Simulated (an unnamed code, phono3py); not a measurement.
# GaAs (F-43m): lattice thermal conductivity

Wanted: κ(T), lifetimes and mean free paths for GaAs.

Experimental results on record:
- thermal conductivity 45 W/m/K near room temperature (given in “Combining the AFLOW GIBBS and Elastic Libraries to efficiently and robustly screen thermo-mechanical properties of solids”, 2017, arXiv:1611.05714)

Method: DFT LDA, scalar-relativistic, plane waves, PAW; PAW set soft_1, in the unnamed code.

Report form: the programs' logs are mostly left out.

### 1. Set-up

The structure is cubic, space group F-43m (No. 216). The conventional cell has a = 5.654 Å, b = 5.654 Å, c = 5.654 Å, α = 90.00°, β = 90.00°, γ = 90.00°. Nearest to Ga lie 4 As at 2.45 Å. Nearest to As lie 4 Ga at 2.45 Å. Farther neighbours are not listed.

### 2. A first coarse run

A cheap single point shows whether the cell is a metal or an insulator and how far it is from rest; that sets the k-mesh and the occupations of what follows.

File input.yaml:

```yaml
crystal:
  lattice:
    - [0.0, 2.82685, 2.82685]
    - [2.82685, 0.0, 2.82685]
    - [2.82685, 2.82685, 0.0]
  atoms:
    - { symbol: Ga, position: [0.0, 0.0, 0.0] }
    - { symbol: As, position: [0.25, 0.25, 0.25] }
kpoints:
  mp_grid: { grid: [6, 6, 6] }
hamiltonian:
  xc: lda
  pseudopotentials: { kind: paw, paw: { folder: soft_1 }, xc_functional: pbe }
scf:
  occupations: { method: gaussian, width: 0.1 }
  lower_state_search: "off"
output:
  forces: true
  stress: true
  eigenvalues: true
```

Started as:

```sh
dft run input.yaml --threads 8 --pin off --max-ram 19456MiB --backend cpu --events-out ev --progress --plain --runs-dir out
```

It took 0.88 s on 8 threads of Arm Neoverse V2, shared host; peak memory 0.33 GiB.

Numbers from this step:

```yaml
pressure: -1.920 GPa
volume_per_atom: 22.59 Å³/atom
gap_on_the_k_mesh: 0.2834 eV
```

The start is under -1.9 GPa at this level and looks like an insulator or semiconductor on this mesh.

### 3. Finding the static equilibrium

The vibrations must be taken about the equilibrium of this functional, not about the starting cell, so the structure is relaxed.

input.yaml, the sections that differ from step 2:

```yaml
kpoints:
  mp_grid: { grid: [12, 12, 12] }
scf:
  occupations: { method: gaussian, width: 0.01 }
  lower_state_search: "off"
relax:
  adjacent_minimum: "off"
  f_tol: 0.005
  max_steps: 80
  cell: { stress_tol: 0.05 }
# crystal, hamiltonian, output: as in step 2
```

It took 3.4 s on 8 threads; peak memory 0.45 GiB.

Relaxation path:

```tsv
step	energy less that of the first step (eV)	largest force component (eV/Å)	pressure (GPa)	volume (Å³)
1	0.0000	0.0000	-1.88	45.18
2	-0.0071	0.0000	-0.35	44.19
3	-0.0074	0.0000	0.02	43.97
4*	-0.0072	0.0000	0.02	43.97
```

Relaxation steps marked * repeat the geometry before them on a plane-wave basis chosen anew for their cell, so energy and pressure can jump there.

Forces are held to the 24 operations that the run works with; a distortion that breaks them can't arise in this run.

```tsv
conventional cell, symmetrised	before	after	change
a (Å)	5.654	5.603	-0.9 %
b (Å)	5.654	5.603	-0.9 %
c (Å)	5.654	5.603	-0.9 %
volume (Å³/atom)	22.59	21.98	-2.7 %
```

Final coordinates:

```
Ga As
1.0
     0.00000    2.80139    2.80139
     2.80139    0.00000    2.80139
     2.80139    2.80139    0.00000
Ga As
1 1
Direct
  0.00000 0.00000 0.00000
  0.25000 0.25000 0.25000
```

Numbers from this step:

```
pressure          : 0.01694 GPa
gap on the k-mesh : 0.4923 eV
volume per atom   : 21.98 Å³/atom
```

The relaxation ends with a pressure of 0.02 GPa.

### 4. Tight relaxation

The thresholds are tightened for a last relaxation ahead of the phonons, and where mesh or smearing change with them the cell follows.

input.yaml, the sections that differ from step 3:

```yaml
crystal:
  lattice:
    - [0.0, 2.8013923013, 2.8013923013]
    - [2.8013923013, 0.0, 2.8013923013]
    - [2.8013923013, 2.8013923013, 0.0]
  atoms:
    - { symbol: Ga, position: [0.0, 0.0, 0.0] }
    - { symbol: As, position: [0.25, 0.25, 0.25] }
scf:
  occupations: { method: fixed }
  lower_state_search: "off"
relax:
  adjacent_minimum: "off"
  f_tol: 0.001
  max_steps: 60
  cell: { stress_tol: 0.01 }
# kpoints, hamiltonian, output: as in step 3
```

Run time: 2.5 s. Hardware: 8 threads; peak memory 0.45 GiB; 17 s of CPU time.

Little changed from the start: no atom moved by 0.005 Å and no cell edge by 0.1 %.

This step gave:

| Property | Result |
| --- | --- |
| pressure | 0.003406 GPa |
| gap on the k-mesh | 0.4909 eV |
| volume per atom | 21.99 Å³/atom |

The residual pressure is 0.0034 GPa, small enough for phonons.

### 5. A cheap rung

A small supercell and a short cutoff cost little, and show how far such settings carry.

File input.yaml:

```yaml
crystal:
  lattice:
    - [0.0, 2.801563006, 2.801563006]
    - [2.801563006, 0.0, 2.801563006]
    - [2.801563006, 2.801563006, 0.0]
  atoms:
    - { symbol: Ga, position: [0.0, 0.0, 0.0] }
    - { symbol: As, position: [0.25, 0.25, 0.25] }
kpoints:
  mp_grid: { grid: [8, 8, 8] }
hamiltonian:
  xc: lda
  pseudopotentials: { kind: paw, paw: { folder: soft_1 }, xc_functional: pbe }
scf:
  occupations: { method: fixed }
  lower_state_search: "off"
output:
  eigenvalues: true
phonons:
  method: fd
  dielectric: true
  supercell: [2, 2, 2]
  temperatures: { t_max: 1000, t_step: 50 }
  qpath:
    path:
      - [[0.0, 0.0, 0.0], [-0.5, -0.5, 0.0], [-0.375, -0.375, 0.25]]
      - [[-0.375, 0.0, 0.375], [0.0, 0.0, 0.0], [0.0, 0.0, 0.5], [-0.5, -0.25, 0.25], [-0.5, -0.5, 0.0]]
    npoints: 10
  third_order: { supercell: [2, 2, 2], pair_cutoff: 2.576 }
  lattice_thermal_conductivity:
    qmesh: [11, 11, 11]
    temperatures: [100.0, 150.0, 200.0, 300.0, 400.0, 500.0, 600.0, 800.0]
    isotope_mass_variance:
      - { species: As, variance: 0.0 }
      - { species: Ga, variance: 0.0001971 }
```

Elapsed: 9 min, on 8 threads; peak memory 2.9 GiB.

This step gave:

- Γ frequencies: 0, 0, 0, 269.0, 269.0, 269.0 cm⁻¹ (negative: imaginary)
- lowest frequency on the path: 0 cm⁻¹
- zero-point energy: 0.06774 eV/cell
- point group: -43m
- highest frequency: 286 cm⁻¹
- Debye temperature from the second moment: 372 K
- κ at 300 K (relaxation time): 30.02 W/m/K
- κ at 300 K (full solution): 31.52 W/m/K
- dipole term: run
- mean free path at half of κ: 70.8 nm
- share of κ above the three lowest branches: 0.055
- third-order blocks: 26
- periodic aliases dropped: 0
- largest relative sum-rule correction: 0.05649
- displaced cells, third order: 36

W/m/K. Kappa, by row:

```tsv
T (K)	RTA xx	RTA yy	RTA zz	full xx	full yy	full zz	coherence part xx	coherence part yy	coherence part zz	ending	iterations	least Ritz value
100	97.25	97.25	97.25	101.6	101.6	101.6	0.006457	0.006457	0.006457	converged	7	0.701
150	61.71	61.71	61.71	64.46	64.46	64.46	0.01254	0.01254	0.01254	converged	7	0.703
200	45.47	45.47	45.47	47.61	47.61	47.61	0.0175	0.0175	0.0175	converged	7	0.7
300	30.02	30.02	30.02	31.52	31.52	31.52	0.02533	0.02533	0.02533	converged	7	0.694
400	22.48	22.48	22.48	23.65	23.65	23.65	0.03181	0.03181	0.03181	converged	7	0.69
500	18	18	18	18.95	18.95	18.95	0.0376	0.0376	0.0376	converged	7	0.688
600	15.02	15.02	15.02	15.82	15.82	15.82	0.04295	0.04295	0.04295	converged	7	0.686
800	11.29	11.29	11.29	11.91	11.91	11.91	0.05275	0.05275	0.05275	converged	7	0.683
```

This rung gives 30.0 W/(m K) at 300 K by relaxation time, but with 16 atoms, 1 neighbour distance inside the cutoff and a 11×11×11 mesh it is a test, not the conductivity of the crystal.

### 6. Third-order constants and the Boltzmann equation, k-mesh 12×12×12, third order supercell 3×3×3

The supercell must be wider than twice the pair cutoff, and the number of displaced cells grows with the pairs inside it, which is where the cost lies.

input.yaml, the sections that differ from step 5:

```yaml
kpoints:
  mp_grid: { grid: [12, 12, 12] }
phonons:
  method: fd
  dielectric: true
  qmesh: [6, 6, 6]
  temperatures: { t_max: 1000, t_step: 50 }
  qpath:
    path:
      - [[0.0, 0.0, 0.0], [-0.5, -0.5, 0.0], [-0.375, -0.375, 0.25]]
      - [[-0.375, 0.0, 0.375], [0.0, 0.0, 0.0], [0.0, 0.0, 0.5], [-0.5, -0.25, 0.25], [-0.5, -0.5, 0.0]]
    npoints: 10
  third_order: { supercell: [3, 3, 3], pair_cutoff: 2.576 }
  lattice_thermal_conductivity:
    qmesh: [19, 19, 19]
    temperatures: [100.0, 150.0, 200.0, 300.0, 400.0, 500.0, 600.0, 800.0]
    isotope_mass_variance:
      - { species: As, variance: 0.0 }
      - { species: Ga, variance: 0.0001971 }
# crystal, hamiltonian, scf, output: as in step 5
```

Wall time 41 min (8 threads); peak memory 12 GiB.

The run was cut off at its time limit.

The program's message: “Warning:”

### 7. What came out

| Item | Value |
| --- | --- |
| conductivity | not obtained on sound settings |

What this shows: No conductivity was obtained: the third-order run did not finish in the time allowed.

[Logs are printed without paths, hosts, clocks, repeated set-up lines and the standing remarks that a program may print on its own settings, such as how far it seeks lower states.]

[Hosts, paths, dates, database ids (printed as entryN), source tags and the programs' standing remarks are cut or masked in the printed files.]

[A step with changed settings may run another functional than the one named; its input shows which.]

[Pressures of single members of a volume series are the stress at the run's cutoff; with an incomplete basis they can lie off −dE/dV of the same runs, and they are not shown converged.]
